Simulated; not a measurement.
# SrPb2N2: what the settings do to the optical spectrum

Aim: to see which settings the spectrum of SrPb2N2 depends on, and what each costs.

Main program and level: unnamed code; DFT, PBE, plane-wave PAW, default files, scalar-relativistic, independent-particle optical response without local fields.

## Step 1: The starting structure

The cell holds 5 atoms: 2 Pb, 1 Sr and 2 N. Cell: a = 3.582 Å, b = 3.582 Å, c = 35.415 Å, α = 90.0°, β = 90.0°, γ = 120.0°. It derives from SrPb2N2. One layer cut from layered SrPb2N2. Vacuum lies along c. The height across the vacuum is the one that the program set for its solve, not the one typed.

Structure file:

```
Pb Sr N
1.0
     3.58243    0.00000    0.00000
    -1.79121    3.10247    0.00000
     0.00000    0.00000   35.41472
Pb Sr N
2 1 2
Direct
  0.00000 0.00000 0.22589
  0.33333 0.66667 0.38988
  0.66667 0.33333 0.30789
  0.00000 0.00000 0.35404
  0.33333 0.66667 0.26173
```

## Step 2: Relaxation

Spectra hang on bond lengths, so the cell is first brought to its minimum.

This step: DFT, PBE, plane-wave PAW, default files, scalar-relativistic, relaxation.

Input file input.yaml:

```yaml
crystal:
  lattice:
    - [3.58242795, 0.0, 0.0]
    - [-1.79121398, 3.10247361, 0.0]
    - [0.0, 0.0, 21.80736046]
  atoms:
    - { symbol: Pb, position: [0.0, 0.0, 0.36684862] }
    - { symbol: Pb, position: [0.33333333, 0.66666667, 0.63315138] }
    - { symbol: Sr, position: [0.66666667, 0.33333333, 0.5] }
    - { symbol: "N", position: [0.0, 0.0, 0.5749532] }
    - { symbol: "N", position: [0.33333333, 0.66666667, 0.4250468] }
  periodic: [true, true, false]
kpoints:
  mp_grid: { grid: [9, 9, 1] }
scf:
  occupations: { method: fermi_dirac, width: 0.05 }
hamiltonian:
  xc: pbe
  pseudopotentials: { kind: paw }
output:
  forces: true
  stress: true
relax:
  f_tol: 0.02
  max_steps: 50
  cell: {}
```

Started as:

```bash
> dft run input.yaml --threads 4 --pin off --max-ram 8192MiB --backend cpu --events-out ev --progress --plain --runs-dir out
```

Numbers of over 12 decimals in the logs are rounded to 6 here.

Output:

```text
[...]
cell:  # Å, volume = 397.8908 Å³
    - [3.601842, 2.902395568903175e-9, 0]
    - [-1.800921, 3.119287, 0]
    - [0, 0, 35.414721]
  atoms:
    - { symbol: Pb, position: [6.661338153954794e-17, 1.702341981293801e-17, 0.225579] }
    - { symbol: Pb, position: [0.333333, 0.666667, 0.390193] }
    - { symbol: Sr, position: [0.666667, 0.333333, 0.307886] }
    - { symbol: N, position: [6.661338153954794e-17, 1.702341981293801e-17, 0.353842] }
    - { symbol: N, position: [0.333333, 0.666667, 0.261929] }
[key lines of the parts left out:]
SCF converged after 10 iterations
Free energy (F): -28125.500867 eV
Fermi energy:    -3.763270 eV
P = ½ c Tr σ = 0.0145 N/m
```

Run time: 17 s. Hardware: 4 threads of Arm Neoverse V2, shared host; peak memory 0.76 GiB.

With the open boundary the program solves in a cell lengthened to 35.4 Å along the normal; volumes below are of that cell.

Step by step:

```
step  energy less that of the first step (eV)  largest force component (eV/Å)  volume (Å³)
   1                                   0.0000                          0.2241       393.61
   2                                   0.0182                          0.4582       395.96
   3                                  -0.0067                          0.0123       397.59
  4*                                  -0.0079                          0.0122       397.59
   5                                  -0.0079                          0.0049       397.89
  6*                                  -0.0080                          0.0048       397.89
```

Relaxation steps marked * repeat the geometry before them on a plane-wave basis chosen anew for their cell, so energy and pressure can jump there. Relaxation step 2 was tried and not accepted.

The run keeps the 12 symmetry operations that it works with, so distortions that break them were not tested.

```
cell as run  before  after  change
      a (Å)   3.582  3.602  +0.5 %
      b (Å)   3.582  3.602  +0.5 %
```

The atoms that moved most (Å, along periodic axes as changes of fractional coordinates times the final cell, across vacuum about the mean position):

```
atom     dx     dy      dz  length
 Pb2  0.000  0.000   0.011   0.011
 Pb1  0.000  0.000  -0.011   0.011
  N4  0.000  0.000  -0.007   0.007
  N5  0.000  0.000   0.007   0.007
```

The relaxed structure:

```cif
data_structure
_symmetry_space_group_name_H-M 'P 1'
_symmetry_Int_Tables_number 1
_cell_length_a 3.6018
_cell_length_b 3.6018
_cell_length_c 35.4147
_cell_angle_alpha 90.000
_cell_angle_beta 90.000
_cell_angle_gamma 120.000
_cell_volume 397.89
loop_
_atom_site_label
_atom_site_type_symbol
_atom_site_fract_x
_atom_site_fract_y
_atom_site_fract_z
_atom_site_occupancy
Pb1 Pb 0.00000 0.00000 0.22558 1
Pb2 Pb 0.33333 0.66667 0.39019 1
Sr3 Sr 0.66667 0.33333 0.30789 1
N4 N 0.00000 0.00000 0.35384 1
N5 N 0.33333 0.66667 0.26193 1
```

The relaxation ends with a largest force component of 0.0048 eV/Å.

## Step 3: Spectrum

The spectrum is a sum over vertical transitions between filled and empty bands at the fixed density, so many empty bands are needed.

This step: DFT, PBE, plane-wave PAW, default files, scalar-relativistic, independent-particle optical response without local fields.

Input file input.yaml:

```yaml
crystal:
  lattice:
    - [3.6018423509, 2.9e-09, 0.0]
    - [-1.800921178, 3.1192869749, 0.0]
    - [0.0, 0.0, 20.83]
  atoms:
    - { symbol: Pb, position: [0.0, 0.0, 0.3600634226] }
    - { symbol: Pb, position: [0.3333333333, 0.6666666667, 0.6399365774] }
    - { symbol: Sr, position: [0.6666666667, 0.3333333333, 0.5] }
    - { symbol: "N", position: [0.0, 0.0, 0.5781350055] }
    - { symbol: "N", position: [0.3333333333, 0.6666666667, 0.4218649945] }
kpoints:
  mp_grid: { grid: [9, 9, 1] }
scf:
  occupations: { method: fixed }
hamiltonian:
  xc: pbe
  pseudopotentials: { kind: paw }
output:
  optics:
    e_range: [0, 15]
    de: 0.05
    sigma: 0.15
    nscf_kmesh: { grid: [12, 12, 1] }
    bands: { spectra_wanted_up_to: 15 }
```

Output:

```text
[...]
Crystal: 5 atoms, lattice volume = 234.029 Å³
Basis set: ecut = 420 eV, 4521 PW (Γ)
Bands: 29, of which v1, the nominal top of the filled ones, is band 24 counted from 1 (23 counted from 0)
[...]
k-points: 12 of 81
[...]
SCF 1 converged in 10 iterations: F = -28125.500961 eV  dr2 = 3.08e-12
[...]
SCF converged after 10 iterations
Free energy (F): -28125.500961 eV
[...]
Fermi energy:    1.624961 eV
[...]
(head of the table of spectra)
# eps_inf(xx yy zz) = 5.448167 5.448167 3.846517
# eps_inf_bands = all
# eps_inf_summed_bands(xx yy zz) = 5.385670 5.385670 3.783410
# eps_inf_completed(xx yy zz) = 5.448167 5.448167 3.846517
# k_sum = mesh_cells
# eps2_relative_error = 0.0012
# eps_inf_relative_error = 0.0038
# f_sum_n_eff(xx yy zz) = 32.512476 32.512476 32.449848 of n_electrons = 48.000000
# f_sum_n_eff_momentum_only(xx yy zz) = 27.218798 27.218798 27.202916
# n_bands = 85
# n_bands_set_by = photon_energy
# valid_up_to_ev = 21.311299
# evaluated_top_ev = 58.150000
# all_electron_strengths = true
# band_completion = completed
# lanczos_steps = 8
# wanted_up_to_ev = 15.000000
# change_inside_cells = 0.0009 (estimated)
```

The job ended after 32 s (4 threads; peak memory 1.1 GiB; 2 min of CPU time).

Numbers from this step:

- static polarisability along x: 7.373 Å
- onset (0.5 % absorbance, or the direct gap if higher): 1.618 eV
- strongest absorbance peak: 3.313 eV
- peak absorbance: 25.68 %
- least direct gap on the mesh: 1.371 eV
- bands summed: 85
- spectra valid up to: 21.31 eV
- program's estimate of the k-sum error in Im epsilon: 0.12 %
- electrons in the f-sum: 32.51

The absorbance of the free sheet, E ∥ x or y has structure finer than the step of the table below, so its rows give means over 0.5 eV, whole bins alone (the curve runs from 0 to 15 eV). Peaks (eV: height): 3.30: 25.7, 4.60: 23.1, 6.35: 19.0, 9.50: 11.2.

Absorbance of the free sheet, E ∥ x or y against photon energy; means over each step:

```
photon energy (eV)  absorbance of the free sheet, E ∥ x or y (%)
               1.0                                             0
               1.5                                         0.337
               2.0                                          3.16
               2.5                                          7.64
               3.0                                          18.1
               3.5                                          23.2
               4.0                                          19.3
               4.5                                          21.9
               5.0                                          17.4
               5.5                                          14.4
               6.0                                          15.3
               6.5                                          16.8
               7.0                                          11.2
               7.5                                          8.03
               8.0                                          6.63
               8.5                                          5.59
               9.0                                          7.50
               9.5                                          10.7
              10.0                                          6.29
              10.5                                          5.77
              11.0                                          6.64
              11.5                                          5.59
              12.0                                          5.35
              12.5                                          4.92
              13.0                                          6.24
              13.5                                          5.26
              14.0                                          4.41
              14.5                                          4.08
```

## Step 4: Uniaxial strain, x +2.0 %

Deforming the cell changes overlaps and with them gaps and oscillator strengths.

input.yaml: that of step 3 with these lines changed.

```diff
@@ -2,4 +2,4 @@
   lattice:
-    - [3.6018423509, 2.9e-09, 0.0]
-    - [-1.800921178, 3.1192869749, 0.0]
+    - [3.673879198, 2.9e-09, 0.0]
+    - [-1.8369396015, 3.1192869749, 0.0]
     - [0.0, 0.0, 20.83]
```

Output:

```text
[...]
Crystal: 5 atoms, lattice volume = 238.709 Å³
Basis set: ecut = 420 eV, 4641 PW (Γ)
Bands: 29, of which v1, the nominal top of the filled ones, is band 24 counted from 1 (23 counted from 0)
[...]
k-points: 25 of 81
[...]
SCF 1 converged in 10 iterations: F = -28125.484645 eV  dr2 = 6.48e-12
[...]
SCF converged after 10 iterations
Free energy (F): -28125.484645 eV
[...]
Fermi energy:    1.573086 eV
[...]
(head of the table of spectra)
# eps_inf(xx yy zz) = 5.506203 5.496674 3.861261
# eps_inf_bands = all
# eps_inf_summed_bands(xx yy zz) = 5.445101 5.435363 3.799384
# eps_inf_completed(xx yy zz) = 5.506203 5.496674 3.861261
# k_sum = mesh_cells
# eps2_relative_error = 0.0011
# eps_inf_relative_error = 0.0038
# f_sum_n_eff(xx yy zz) = 32.555134 32.511422 32.449568 of n_electrons = 48.000000
# f_sum_n_eff_momentum_only(xx yy zz) = 27.249774 27.234029 27.224098
# n_bands = 86
# n_bands_set_by = photon_energy
# valid_up_to_ev = 21.040588
# evaluated_top_ev = 58.450000
# all_electron_strengths = true
# band_completion = completed
# lanczos_steps = 8
# wanted_up_to_ev = 15.000000
# change_inside_cells = 0.0011 (estimated)
```

Elapsed: 69 s, on 4 threads; peak memory 1.6 GiB; 4.5 min of CPU time.

Read-outs, printed or worked out from the files:

| Item | Value |
| --- | --- |
| static polarisability along x | 7.469 Å |
| onset (0.5 % absorbance, or the direct gap if higher) | 1.561 eV |
| strongest absorbance peak | 3.262 eV |
| peak absorbance | 25.91 % |
| least direct gap on the mesh | 1.251 eV |
| bands summed | 86 |
| spectra valid up to | 21.04 eV |
| program's estimate of the k-sum error in Im epsilon | 0.11 % |
| electrons in the f-sum | 32.56 |

The atoms keep their fractional positions in the strained cell; they aren't relaxed.

The static polarisability goes from 7.37 to 7.47 Å, the least direct gap goes from 1.37 to 1.25 eV, the onset goes from 1.62 to 1.56 eV and the strongest peak goes from 3.31 to 3.26 eV, at 2.2 times the base run's time.

## Step 5: Biaxial strain, x +2.0 %, y +2.0 %

input.yaml: that of step 4 with these lines changed.

```diff
@@ -2,4 +2,4 @@
   lattice:
-    - [3.673879198, 2.9e-09, 0.0]
-    - [-1.8369396015, 3.1192869749, 0.0]
+    - [3.673879198, 3.0e-09, 0.0]
+    - [-1.8369396015, 3.1816727144, 0.0]
     - [0.0, 0.0, 20.83]
@@ -12,3 +12,3 @@
 kpoints:
-  mp_grid: { grid: [9, 9, 1] }
+  mp_grid: { grid: [8, 8, 1] }
 scf:
```

Output:

```text
[...]
Crystal: 5 atoms, lattice volume = 243.484 Å³
Basis set: ecut = 420 eV, 4737 PW (Γ)
Bands: 29, of which v1, the nominal top of the filled ones, is band 24 counted from 1 (23 counted from 0)
[...]
k-points: 10 of 64
[...]
SCF 1 converged in 10 iterations: F = -28125.457005 eV  dr2 = 5.36e-12
[...]
SCF converged after 10 iterations
Free energy (F): -28125.457005 eV
[...]
Fermi energy:    1.519510 eV
[...]
(head of the table of spectra)
# eps_inf(xx yy zz) = 5.558021 5.558021 3.879484
# eps_inf_bands = all
# eps_inf_summed_bands(xx yy zz) = 5.498128 5.498128 3.818943
# eps_inf_completed(xx yy zz) = 5.558021 5.558021 3.879484
# k_sum = mesh_cells
# eps2_relative_error = 0.0011
# eps_inf_relative_error = 0.0038
# f_sum_n_eff(xx yy zz) = 32.559617 32.559617 32.485767 of n_electrons = 48.000000
# f_sum_n_eff_momentum_only(xx yy zz) = 27.271375 27.271375 27.257621
# n_bands = 87
# n_bands_set_by = photon_energy
# valid_up_to_ev = 20.833300
# evaluated_top_ev = 58.200000
# all_electron_strengths = true
# band_completion = completed
# lanczos_steps = 8
# wanted_up_to_ev = 15.000000
# change_inside_cells = 0.0011 (estimated)
```

It took 35 s on 4 threads; peak memory 1.2 GiB.

Read-outs, printed or worked out from the files:

* static polarisability along x: 7.555 Å
* onset (0.5 % absorbance, or the direct gap if higher): 1.463 eV
* strongest absorbance peak: 3.192 eV
* peak absorbance: 25.21 %
* least direct gap on the mesh: 1.144 eV
* bands summed: 87
* spectra valid up to: 20.83 eV

The atoms keep their fractional positions in the strained cell; they aren't relaxed.

The absorbance of the free sheet has structure finer than the step of the table below, so its rows give means over 0.5 eV, whole bins alone (the curve runs from 0 to 15 eV). Peaks (eV: height): base run 3.30: 25.7, 4.60: 23.1, 6.35: 19.0, 9.50: 11.2; biaxial strain, x +2.0 %, y +2.0 % 3.20: 25.2, 4.05: 21.6, 6.15: 19.6, 9.40: 11.0.

The runs together. Table of absorbance of the free sheet by photon energy; means over each step:

```
photon energy (eV)  base run (%)  biaxial strain, x +2.0 %, y +2.0 % (%)
               1.0             0                                  6.8e-4
               1.5         0.337                                    1.13
               2.0          3.16                                    3.69
               2.5          7.64                                    8.72
               3.0          18.1                                    20.1
               3.5          23.2                                    20.5
               4.0          19.3                                    20.4
               4.5          21.9                                    20.3
               5.0          17.4                                    16.3
               5.5          14.4                                    14.3
               6.0          15.3                                    17.8
               6.5          16.8                                    12.3
               7.0          11.2                                    9.66
               7.5          8.03                                    6.38
               8.0          6.63                                    5.62
               8.5          5.59                                    4.33
               9.0          7.50                                    8.50
               9.5          10.7                                    10.2
              10.0          6.29                                    5.20
              10.5          5.77                                    6.69
              11.0          6.64                                    6.04
              11.5          5.59                                    5.62
              12.0          5.35                                    5.01
              12.5          4.92                                    6.11
              13.0          6.24                                    6.14
              13.5          5.26                                    4.28
              14.0          4.41                                    4.19
              14.5          4.08                                    3.84
```

The static polarisability goes from 7.37 to 7.56 Å, the least direct gap goes from 1.37 to 1.14 eV, the onset goes from 1.62 to 1.46 eV and the strongest peak goes from 3.31 to 3.19 eV, at about the same cost.

## Step 6: Cost and result

Times are for 4 threads of Arm Neoverse V2, shared host. Results by setting:

```
no.                                 run  least direct gap on the mesh (eV)  onset (0.5 % absorbance, or the direct gap if higher) (eV)  static polarisability along x (Å)  strongest absorbance peak (eV)  time  memory (GiB)
  1                            spectrum                              1.371                                                       1.618                              7.373                           3.313  32 s           1.1
  2           uniaxial strain, x +2.0 %                              1.251                                                       1.561                              7.469                           3.262  69 s           1.6
  3  biaxial strain, x +2.0 %, y +2.0 %                              1.144                                                       1.463                              7.555                           3.192  35 s           1.2
```

## Step 7: Results

```
static polarisability along x                         : 7.37 Å
onset (0.5 % absorbance, or the direct gap if higher) : 1.62 eV
strongest absorbance peak                             : 3.31 eV
peak absorbance                                       : 25.7 %
```

**Reading.** The static polarisability moves most in “biaxial strain, x +2.0 %, y +2.0 %” (+2 %) and “uniaxial strain, x +2.0 %” (+1 %). In the base run the highest peak of the absorbance is 25.7 % of normally incident light, at 3.31 eV (E ∥ x, up to 15 eV). Across the runs of step 6 the least direct gap on the mesh runs from 1.14 eV (biaxial strain, x +2.0 %, y +2.0 %) to 1.37 eV (spectrum), while the wall time spans a factor of 2.2. Excitons and phonon-assisted transitions are missing, and so are local fields; PBE gaps are as a rule too small, which pulls the onset down and the polarisability up, while the missing spin-orbit coupling works the other way with such heavy atoms. In the base run ε includes the program's bounded estimate of what the bands above those summed add. Spin-orbit coupling is left out although heavy atoms are present. In the base run the cell is 20.8 Å high, and the in-plane polarisability is (ε − 1) times that height over 4π; a run in another cell uses its own height.

[Logs are printed without paths, hosts, clocks, repeated set-up lines and the standing remarks that a program may print on its own settings, such as how far it seeks lower states.]

[Hosts, paths, dates, database ids (printed as entryN), source tags and the programs' standing remarks are cut or masked in the printed files.]
